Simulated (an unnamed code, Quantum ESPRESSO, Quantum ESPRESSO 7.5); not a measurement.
**V(100), 5 layers: capacitance across a vacuum gap**

Wanted: the capacitance of V(100), 5 layers by the effective screening medium.

Program: Quantum ESPRESSO 7.5. Level of theory: plane-wave DFT, PBE, GBRV ultrasoft pseudopotentials (geometry by the unnamed code with PAW datasets; geometry under PBE). Results are calculated unless marked as measured.

The experiments to compare with:

For V (polycrystalline sample, no single face), “Anisotropic work function of elemental crystals” (2019, arxiv:1902.07811) quotes earlier work: work function, loosely compared (polycrystalline sample, no single face) 4.3 eV.

**1. Starting point**

The cell holds 5 atoms: 5 V. Its edges and angles: a = 3.020 Å, b = 3.020 Å, c = 21.040 Å, α = 90.0°, β = 90.0°, γ = 90.0°. It derives from V. Vacuum lies along c.

This run has no spin polarisation, although V can carry a moment. A spin-polarised state was not tried and may lie lower.

**2. Geometry from the unnamed code**

The geometry comes first, from a plane-wave PAW code, so that the later runs on this slab share one structure.

input.yaml reads:

```yaml
crystal:
  lattice:
    - [3.02, 0.0, 0.0]
    - [0.0, 3.02, 0.0]
    - [0.0, 0.0, 21.04]
  atoms:
    - { symbol: V, position: [0.0, 0.0, 0.3564638783] }
    - { symbol: V, position: [0.5, 0.5, 0.4282319392] }
    - { symbol: V, position: [0.0, 0.0, 0.5] }
    - { symbol: V, position: [0.5, 0.5, 0.5717680608] }
    - { symbol: V, position: [0.0, 0.0, 0.6435361217] }
kpoints:
  mp_grid: { grid: [8, 8, 1] }
hamiltonian:
  xc: pbe
scf:
  occupations: { method: fermi_dirac, width: 0.1 }
  convergence: { dr2_threshold: 1.0e-08 }
efield:
  axis: 3
  dipole_correction: true
  ramp_position: 0.97
  ramp_width: 0.04
relax:
  f_tol: 0.01
  constraints: [{ sites: [0, 1, 2] }]
output:
  write_potential: true
  write_density: true
  volumetric_format: npy
```

The run is started by

```
$ dft run input.yaml --threads 4 --pin off --max-ram 8192MiB --backend cpu --events-out ev --progress --plain --runs-dir out
```

Numbers of over 12 decimals in the logs are rounded to 6 here.

Log:

```text
Engine: dft, aarch64-unknown-linux-gnu
Pseudopotentials: kind: paw
Pseudopotential: V, paw, valence charge 13, recommended cutoff 420 eV (normal), V.paw
Functional definition: PBE
  parameter kappa = 0.804
  parameter beta = 0.066725
  exchange = pbe_x(kappa = kappa, mu = beta*pi^2/3)
  correlation = pbe_c(beta = beta)
Crystal: 5 atoms, lattice volume = 191.893 Å³
Basis set: ecut = 420 eV, 3703 PW (Γ), exchange–correlation on 48×48×288 points (8 copies of the dense FFT grid, shifted against one another)
Bands: 39, of which v1, the nominal top of the filled ones, is band 33 counted from 1 (32 counted from 0)
Symmetry: 8 space group operations
k-points: 15 of 64
Non-local potential: V, projectors of the file, l = 0: 3, l = 1: 2, l = 2: 3, l = 3: 1
PAW form: soft (Blöchl's): semilocal exchange-correlation on the pseudo side does not see the compensation charge
PAW one-centre angular grid: V, 590 points (default); XC on 64 Gauss nodes
Initial density: superposition of atomic densities (neutral atoms: chi_scale 0, normalization atom), corrected by the library's trained network
Initial wavefunctions: pseudopotential atomic-orbital guess
Functional: x = pbe(κ = 0.804, μ = 0.219515), c = pbe(β = 0.066725)
SCF iter   1: F=—  HF=-14559.124552 eV  |F-HF|=—  |Δ(HF+E_count)|=         —  Δρ=7.37e-3  dr2=1.04e-1  ethr=1.77e-3  p=-0.002 e·Å  D=-1.69e-3 V/Å  ΔV_dip=0.04 eV  dr2_dipole=4.86e-3  V_vac-E_F(+/−)=3.87/3.83 eV  ⟨swp⟩=7.7  Hψ=2334  notcnv=0
efield: sawtooth ramp at fractional position 0.9700 (set: `efield.ramp_position`, or a place that a band, a saddle search or an elastic batch's reference lends), width 0.0400; the density the first Hamiltonian is built on has a dipole p = -0.002 e·Å; the dipole correction subtracts the counter field D = -1.69e-3 V/Å, which shifts the + side's vacuum level by +0.04 eV against the − side's; the planar-averaged density in the ramp window peaks in size at 4.9e-5 e/Å³
preconditioner: auto → LDOS  [metal: Δε(μ)=0.013 eV  Ē_g=2.391 eV  σ=0.100 eV  W_gap=0.03  n_scr=42 (ndim 8)  ℏωp=13.4 eV  f_vac=0.549  D(μ)=8.37/eV (n_scr^D=70)  β→1.0]
SCF iter   2: F=—  HF=-14559.123902 eV  |F-HF|=—  |Δ(HF+E_count)|=   6.50e-4  Δρ=5.24e-3  dr2=4.25e-2  ethr=1.60e-4  p=-0.000 e·Å  D=-2.15e-4 V/Å  ΔV_dip=0.00 eV  dr2_dipole=1.95e-4  V_vac-E_F(+/−)=3.77/3.77 eV  ⟨swp⟩=3.2  Hψ=1465  notcnv=0
SCF iter   3: F=—  HF=-14559.117840 eV  |F-HF|=—  |Δ(HF+E_count)|=   6.06e-3  Δρ=1.43e-3  dr2=8.02e-3  ethr=6.53e-5  p=-0.000 e·Å  D=-2.92e-4 V/Å  ΔV_dip=0.01 eV  dr2_dipole=1.23e-4  V_vac-E_F(+/−)=3.79/3.78 eV  ⟨swp⟩=2.0  Hψ=850  notcnv=0
SCF iter   4: F=—  HF=-14559.117847 eV  |F-HF|=—  |Δ(HF+E_count)|=   6.90e-6  Δρ=3.97e-4  dr2=4.21e-4  ethr=1.23e-5  p=-0.000 e·Å  D=-1.05e-4 V/Å  ΔV_dip=0.00 eV  dr2_dipole=3.75e-6  V_vac-E_F(+/−)=3.81/3.80 eV  ⟨swp⟩=1.7  Hψ=651  notcnv=0
SCF iter   5: F=—  HF=-14559.117850 eV  |F-HF|=—  |Δ(HF+E_count)|=   2.21e-6  Δρ=1.29e-4  dr2=9.17e-5  ethr=6.47e-7  p=-0.000 e·Å  D=-3.29e-5 V/Å  ΔV_dip=0.00 eV  dr2_dipole=3.87e-7  V_vac-E_F(+/−)=3.82/3.82 eV  ⟨swp⟩=2.3  Hψ=822  notcnv=0
SCF iter   6: F=—  HF=-14559.117861 eV  |F-HF|=—  |Δ(HF+E_count)|=   1.11e-5  Δρ=1.36e-4  dr2=4.03e-5  ethr=1.41e-7  p=-0.000 e·Å  D=-1.31e-5 V/Å  ΔV_dip=0.00 eV  dr2_dipole=5.09e-8  V_vac-E_F(+/−)=3.83/3.83 eV  ⟨swp⟩=2.2  Hψ=815  notcnv=0
SCF iter   7: F=—  HF=-14559.117873 eV  |F-HF|=—  |Δ(HF+E_count)|=   1.28e-5  Δρ=2.85e-5  dr2=4.84e-6  ethr=6.20e-8  p=-0.000 e·Å  D=-2.16e-6 V/Å  ΔV_dip=0.00 eV  dr2_dipole=8.26e-9  V_vac-E_F(+/−)=3.84/3.84 eV  ⟨swp⟩=2.1  Hψ=774  notcnv=0
SCF iter   8: F=—  HF=-14559.117975 eV  |F-HF|=—  |Δ(HF+E_count)|=   1.02e-4  Δρ=1.58e-5  dr2=1.07e-6  ethr=7.45e-9  p=0.000 e·Å  D=1.56e-6 V/Å  ΔV_dip=-0.00 eV  dr2_dipole=2.83e-9  V_vac-E_F(+/−)=3.84/3.84 eV  ⟨swp⟩=2.0  Hψ=747  notcnv=0
SCF iter   9: F=—  HF=-14559.117975 eV  |F-HF|=—  |Δ(HF+E_count)|=   2.18e-7  Δρ=3.43e-6  dr2=7.36e-8  ethr=1.64e-9  p=0.000 e·Å  D=3.15e-6 V/Å  ΔV_dip=-0.00 eV  dr2_dipole=4.31e-11  V_vac-E_F(+/−)=3.84/3.84 eV  ⟨swp⟩=2.0  Hψ=784  notcnv=0
SCF iter  10: F=-14559.117975 eV  HF=-14559.117975 eV  |F-HF|=5.44e-9  |Δ(HF+E_count)|=   1.82e-8  Δρ=1.95e-6  dr2=8.42e-9  ethr=1.54e-11  p=0.000 e·Å  D=3.14e-6 V/Å  ΔV_dip=-0.00 eV  dr2_dipole=2.17e-12  V_vac-E_F(+/−)=3.84/3.84 eV  ⟨swp⟩=8.5  Hψ=4100  notcnv=0
SCF 1 converged in 10 iterations: F = -14559.117975 eV  dr2 = 8.42e-9
  greatest PAW one-centre occupation: 1.000 electrons in one spin orbital (limit 2), on the V atom at site 3 (counted from 0), in its partial waves of l = 0
relax step   1: F+E_penalty+E_count = -14559.11797534 eV  Δ(F+E_penalty+E_count) = +0.000e0 eV  max|allowed force component| = 1.191e0 eV/Å  Δτ_max = 0.0000 Å  (10 SCF iters, accepted)
Initial density: handed on by an earlier stage of this run
Initial wavefunctions: those handed on with the density
SCF iter   1: F=—  HF=-14559.435931 eV  |F-HF|=—  |Δ(HF+E_count)|=         —  Δρ=2.53e-2  dr2=3.48e0  ethr=3.10e-3  p=0.000 e·Å  D=4.57e-6 V/Å  ΔV_dip=-0.00 eV  dr2_dipole=8.45e-3  V_vac-E_F(+/−)=3.91/3.91 eV  ⟨swp⟩=4.3  Hψ=1441  notcnv=0
efield: sawtooth ramp at fractional position 0.9700 (set: `efield.ramp_position`, or a place that a band, a saddle search or an elastic batch's reference lends), width 0.0400; the density the first Hamiltonian is built on has a dipole p = 0.000 e·Å; the dipole correction subtracts the counter field D = 4.57e-6 V/Å, which shifts the + side's vacuum level by -0.00 eV against the − side's; the planar-averaged density in the ramp window peaks in size at 5.9e-6 e/Å³
preconditioner: auto → LDOS  [metal: Δε(μ)=0.083 eV  Ē_g=2.542 eV  σ=0.100 eV  W_gap=0.20  n_scr=42 (ndim 8)  ℏωp=13.4 eV  f_vac=0.556  D(μ)=6.60/eV (n_scr^D=52)  β→1.0]
SCF iter   2: F=—  HF=-14559.387554 eV  |F-HF|=—  |Δ(HF+E_count)|=   4.84e-2  Δρ=2.47e-2  dr2=3.10e0  ethr=3.10e-3  p=0.026 e·Å  D=2.49e-2 V/Å  ΔV_dip=-0.52 eV  dr2_dipole=4.77e-1  V_vac-E_F(+/−)=3.34/3.86 eV  ⟨swp⟩=2.6  Hψ=951  notcnv=0
SCF iter   3: F=—  HF=-14559.264066 eV  |F-HF|=—  |Δ(HF+E_count)|=   1.23e-1  Δρ=1.62e-3  dr2=3.11e-2  ethr=3.10e-3  p=0.010 e·Å  D=9.01e-3 V/Å  ΔV_dip=-0.19 eV  dr2_dipole=1.19e-2  V_vac-E_F(+/−)=3.67/3.86 eV  ⟨swp⟩=2.0  Hψ=795  notcnv=0
SCF iter   4: F=—  HF=-14559.264579 eV  |F-HF|=—  |Δ(HF+E_count)|=   5.13e-4  Δρ=1.98e-3  dr2=1.75e-2  ethr=4.78e-5  p=0.008 e·Å  D=7.43e-3 V/Å  ΔV_dip=-0.16 eV  dr2_dipole=5.52e-3  V_vac-E_F(+/−)=3.70/3.85 eV  ⟨swp⟩=3.2  Hψ=1177  notcnv=0
[...]
SCF iter   4: F=—  HF=-14559.272542 eV  |F-HF|=—  |Δ(HF+E_count)|=   8.82e-4  Δρ=3.42e-4  dr2=5.26e-4  ethr=2.69e-5  p=0.007 e·Å  D=6.19e-3 V/Å  ΔV_dip=-0.13 eV  dr2_dipole=8.13e-5  V_vac-E_F(+/−)=3.72/3.85 eV  ⟨swp⟩=2.1  Hψ=715  notcnv=0
SCF iter   5: F=—  HF=-14559.272464 eV  |F-HF|=—  |Δ(HF+E_count)|=   7.74e-5  Δρ=1.18e-4  dr2=6.46e-5  ethr=8.10e-7  p=0.007 e·Å  D=6.35e-3 V/Å  ΔV_dip=-0.13 eV  dr2_dipole=5.66e-6  V_vac-E_F(+/−)=3.71/3.84 eV  ⟨swp⟩=2.5  Hψ=843  notcnv=0
SCF iter   6: F=—  HF=-14559.272514 eV  |F-HF|=—  |Δ(HF+E_count)|=   5.01e-5  Δρ=2.51e-5  dr2=1.83e-6  ethr=9.93e-8  p=0.007 e·Å  D=6.43e-3 V/Å  ΔV_dip=-0.14 eV  dr2_dipole=3.23e-9  V_vac-E_F(+/−)=3.71/3.84 eV  ⟨swp⟩=2.0  Hψ=710  notcnv=0
SCF iter   7: F=—  HF=-14559.272634 eV  |F-HF|=—  |Δ(HF+E_count)|=   1.20e-4  Δρ=9.64e-6  dr2=2.70e-7  ethr=2.81e-9  p=0.007 e·Å  D=6.48e-3 V/Å  ΔV_dip=-0.14 eV  dr2_dipole=8.30e-11  V_vac-E_F(+/−)=3.71/3.84 eV  ⟨swp⟩=2.9  Hψ=1025  notcnv=0
SCF iter   8: F=—  HF=-14559.272635 eV  |F-HF|=—  |Δ(HF+E_count)|=   2.09e-7  Δρ=2.42e-6  dr2=1.54e-8  ethr=4.16e-10  p=0.007 e·Å  D=6.51e-3 V/Å  ΔV_dip=-0.14 eV  dr2_dipole=3.09e-9  V_vac-E_F(+/−)=3.71/3.84 eV  ⟨swp⟩=2.2  Hψ=822  notcnv=0
SCF iter   9: F=-14559.272635 eV  HF=-14559.272635 eV  |F-HF|=4.51e-10  |Δ(HF+E_count)|=   6.20e-8  Δρ=1.27e-6  dr2=5.92e-9  ethr=1.54e-11  p=0.007 e·Å  D=6.52e-3 V/Å  ΔV_dip=-0.14 eV  dr2_dipole=6.80e-10  V_vac-E_F(+/−)=3.71/3.84 eV  ⟨swp⟩=10.4  Hψ=3951  notcnv=0
SCF 3 converged in 9 iterations: F = -14559.272635 eV  dr2 = 5.92e-9
relax step   3: F+E_penalty+E_count = -14559.27263458 eV  Δ(F+E_penalty+E_count) = -9.190e-3 eV  max|allowed force component| = 6.485e-2 eV/Å  Δτ_max = 0.0437 Å  (9 SCF iters, accepted)
SCF iter   1: F=—  HF=-14559.273145 eV  |F-HF|=—  |Δ(HF+E_count)|=         —  Δρ=1.34e-3  dr2=1.89e-2  ethr=1.05e-4  p=0.007 e·Å  D=6.52e-3 V/Å  ΔV_dip=-0.14 eV  dr2_dipole=4.47e-3  V_vac-E_F(+/−)=3.70/3.84 eV  ⟨swp⟩=1.5  Hψ=847  notcnv=0
efield: sawtooth ramp at fractional position 0.9700 (set: `efield.ramp_position`, or a place that a band, a saddle search or an elastic batch's reference lends), width 0.0400; the density the first Hamiltonian is built on has a dipole p = 0.007 e·Å; the dipole correction subtracts the counter field D = 6.52e-3 V/Å, which shifts the + side's vacuum level by -0.14 eV against the − side's; the planar-averaged density in the ramp window peaks in size at 5.7e-6 e/Å³
preconditioner: auto → LDOS  [metal: Δε(μ)=0.048 eV  Ē_g=2.490 eV  σ=0.100 eV  W_gap=0.12  n_scr=42 (ndim 8)  ℏωp=13.4 eV  f_vac=0.553  D(μ)=7.05/eV (n_scr^D=60)  β→1.0]
SCF iter   2: F=—  HF=-14559.272866 eV  |F-HF|=—  |Δ(HF+E_count)|=   2.79e-4  Δρ=9.44e-4  dr2=4.64e-3  ethr=2.90e-5  p=0.007 e·Å  D=6.60e-3 V/Å  ΔV_dip=-0.14 eV  dr2_dipole=4.71e-5  V_vac-E_F(+/−)=3.70/3.84 eV  ⟨swp⟩=1.0  Hψ=705  notcnv=0
SCF iter   3: F=—  HF=-14559.272764 eV  |F-HF|=—  |Δ(HF+E_count)|=   1.03e-4  Δρ=2.77e-4  dr2=3.52e-4  ethr=7.13e-6  p=0.007 e·Å  D=6.54e-3 V/Å  ΔV_dip=-0.14 eV  dr2_dipole=4.31e-5  V_vac-E_F(+/−)=3.71/3.84 eV  ⟨swp⟩=2.0  Hψ=681  notcnv=0
SCF iter   4: F=—  HF=-14559.272741 eV  |F-HF|=—  |Δ(HF+E_count)|=   2.24e-5  Δρ=6.23e-5  dr2=1.31e-5  ethr=5.42e-7  p=0.007 e·Å  D=6.51e-3 V/Å  ΔV_dip=-0.14 eV  dr2_dipole=6.15e-7  V_vac-E_F(+/−)=3.71/3.84 eV  ⟨swp⟩=2.0  Hψ=706  notcnv=0
SCF iter   5: F=—  HF=-14559.272768 eV  |F-HF|=—  |Δ(HF+E_count)|=   2.69e-5  Δρ=1.18e-5  dr2=5.72e-7  ethr=2.02e-8  p=0.007 e·Å  D=6.48e-3 V/Å  ΔV_dip=-0.14 eV  dr2_dipole=4.26e-10  V_vac-E_F(+/−)=3.71/3.84 eV  ⟨swp⟩=2.5  Hψ=862  notcnv=0
SCF iter   6: F=—  HF=-14559.272870 eV  |F-HF|=—  |Δ(HF+E_count)|=   1.01e-4  Δρ=4.01e-6  dr2=8.59e-8  ethr=8.81e-10  p=0.007 e·Å  D=6.45e-3 V/Å  ΔV_dip=-0.14 eV  dr2_dipole=6.57e-10  V_vac-E_F(+/−)=3.71/3.84 eV  ⟨swp⟩=2.7  Hψ=824  notcnv=0
SCF iter   7: F=—  HF=-14559.272870 eV  |F-HF|=—  |Δ(HF+E_count)|=   1.25e-7  Δρ=1.77e-6  dr2=2.26e-8  ethr=1.32e-10  p=0.007 e·Å  D=6.42e-3 V/Å  ΔV_dip=-0.14 eV  dr2_dipole=8.95e-9  V_vac-E_F(+/−)=3.71/3.84 eV  ⟨swp⟩=2.2  Hψ=805  notcnv=0
SCF iter   8: F=-14559.272870 eV  HF=-14559.272870 eV  |F-HF|=2.62e-9  |Δ(HF+E_count)|=   4.61e-9  Δρ=6.56e-7  dr2=1.09e-9  ethr=1.54e-11  p=0.007 e·Å  D=6.40e-3 V/Å  ΔV_dip=-0.13 eV  dr2_dipole=1.02e-12  V_vac-E_F(+/−)=3.71/3.84 eV  ⟨swp⟩=9.9  Hψ=3861  notcnv=0
SCF 4 converged in 8 iterations: F = -14559.272870 eV  dr2 = 1.09e-9
relax step   4: F+E_penalty+E_count = -14559.27286974 eV  Δ(F+E_penalty+E_count) = -2.352e-4 eV  max|allowed force component| = 4.176e-3 eV/Å  Δτ_max = 0.0054 Å  (8 SCF iters, accepted)
NSCF: frozen V_eff on 15 k-points
the band table was solved once a step of the walk had ended and its energy, with any forces and stress, was formed, with the checks that follow a solve (2554 applications of the Hamiltonian). They found nothing against the state; the energy, forces and stress were not computed again (output.eigenvalues in the input reference)
WARN: The output density's exchange-correlation potential varies sharply where the density is thin. Do not read a vacuum level from v_tot or v_xc, or from such a field of the output density. On a cell that repeats whose density bears no net charge and no dipole along the vacuum's axis use v_es (v_loc + v_h of the components); under efield.dipole_correction with no amplitude use v_es + v_field, which holds any externa [...]
SCF converged after 8 iterations
Free energy (F): -14559.272870 eV
Harris-Foulkes:  -14559.272870 eV  (|F-HF|=2.62e-9)
Internal energy: -14559.035760 eV  (E = F + TS)
E sigma→0 (E₀):  -14559.154315 eV
Entropy (-TS):   -0.237110 eV (-47.422 meV/atom)
Fermi energy:    3.589571 eV
Dipole field:    D = 0.006402 V/Å  (p = 0.006789 e·Å, saw-weighted, corrected)
Work function:   Φ+ = 3.7093 eV   Φ− = 3.8440 eV
Levels:          The Fermi level and band energies are counted from a zero that moves with the ramp; work functions are not
--- Per-component energies (eV) ---
  E_band       = -1577.199333
  E_kinetic    = 1672.923475
  E_local      = -67607.039969  (includes V_loc(G=0)·N_el)
  E_nonlocal   = -223.898231
  E_hartree    = 33195.537305
  E_xc         = -647.183156
  E_vxc        = -819.966326  (∫ρ·V_xc dr)
  E_paw        = -5564.597978  (= ΣΔE_a)
  E_vpaw       = -990.229253  (= ΣTr[D̂ρ^β])
  E_aug_tail   = 0.001342  (compensation charges beyond the density's cutoff)
  E_efield     = 0.000022  (sawtooth field / dipole correction)
  E_vefield    = -0.068184  (∫n·V_field dr)
  E_ewald      = 24615.221431
  E_smearing   = -0.237110  (= −TS)
  E_closure    = -0.000000  (closes the sum)
  Σ components = -14559.272870   (vs F -14559.272870, Δ=0.00e0)
--- Forces (eV/Å), atoms counted from 1 ---
  atom   1  V      0.00000000     0.00000000     1.27778983
  atom   2  V     -0.00000000     0.00000000    -0.99107601
  atom   3  V     -0.00000000     0.00000000    -0.29242522
  atom   4  V      0.00000000    -0.00000000     0.00417606
  atom   5  V      0.00000000     0.00000000     0.00151660
  max |Σ_I F_I| component: 1.87e-5 eV/Å
--- Band table (eV; the first three rows and the last of 15) ---
  k-point 0: bands = [... 29 lower, 3.6751, 3.7623, 3.8070, 3.8070, 3.9895, 3.9895, 4.2152, 4.2152, ... 2 higher]
  k-point 1: bands = [... 29 lower, 3.3813, 3.5744, 3.5792, 3.8345, 3.9017, 4.0065, 4.1135, 4.3598, ... 2 higher]
  k-point 2: bands = [... 29 lower, 3.0938, 3.1151, 3.4486, 3.5426, 3.7711, 3.9486, 4.6010, 4.6227, ... 2 higher]
  k-point 14: bands = [... 29 lower, 2.6107, 2.6107, 3.3684, 3.3684, 5.1090, 5.1409, 5.2928, 5.2928, ... 2 higher]
--- Relaxed structure (4 steps of the walk, 4 accepted, 0 SCFs on fresh bases) ---
  F+E_penalty+E_count = -14559.27286974 eV   max|allowed force component| = 4.176e-3 eV/Å
  atoms:
    - { symbol: V, position: [0.0, 0.0, 0.3564638783] }
    - { symbol: V, position: [0.500000, 0.500000, 0.428232] }
    - { symbol: V, position: [0.0, 0.0, 0.5] }
    - { symbol: V, position: [0.500000, 0.500000, 0.571805] }
    - { symbol: V, position: [-1.4986072101127348e-17, 0, 0.632465] }
```

It took 9.2 s on 4 threads of Arm Neoverse V2, shared host; peak memory 0.5 GiB.

Step by step:

```csv
step,energy less that of the first step (eV),largest force component (eV/Å)
1,0.0000,1.1911
2,-0.1455,0.3356
3,-0.1547,0.0648
4,-0.1549,0.0042
```

Forces are held to the 8 operations that the run works with; a distortion that breaks them can't arise in this run.

The atoms that moved most (Å):

```csv
atom,dx,dy,dz,length
V5,0.000,0.000,-0.233,0.233
```

The relaxed structure:

```xyz
5
Lattice="3.0200 0.0000 0.0000 0.0000 3.0200 0.0000 0.0000 0.0000 21.0400" Properties=species:S:1:pos:R:3
V     0.0000    0.0000    7.5000
V     1.5100    1.5100    9.0100
V     0.0000    0.0000   10.5200
V     1.5100    1.5100   12.0308
V     0.0000    0.0000   13.3071
```

The relaxation lowers the energy by 31 meV an atom. Held were the atoms numbered 1, 2 and 3; the forces quoted are those on the free ones.

Read from the output:

- free energy: -14559.2729 eV
- energy at zero smearing: -14559.1543 eV
- smearing term TS: 0.2371 eV
- Fermi energy: 3.590 eV
- symmetry operations: 8
- work function of the upper face: 3.709 eV
- work function of the lower face: 3.844 eV
- dipole along the normal: 0.006789 e·Å

(Part 1 of 6 ends here.)

[Logs are printed without paths, hosts, clocks, repeated set-up lines and the standing remarks that a program may print on its own settings, such as how far it seeks lower states.]

[Hosts, paths, dates, database ids (printed as entryN), source tags and the programs' standing remarks are cut or masked in the printed files.]

[Maps of the electrostatic potential energy from the unnamed code leave out the sawtooth potential of an applied field or a dipole correction, so their vacuum need not be flat; planar profiles and work functions include it.]
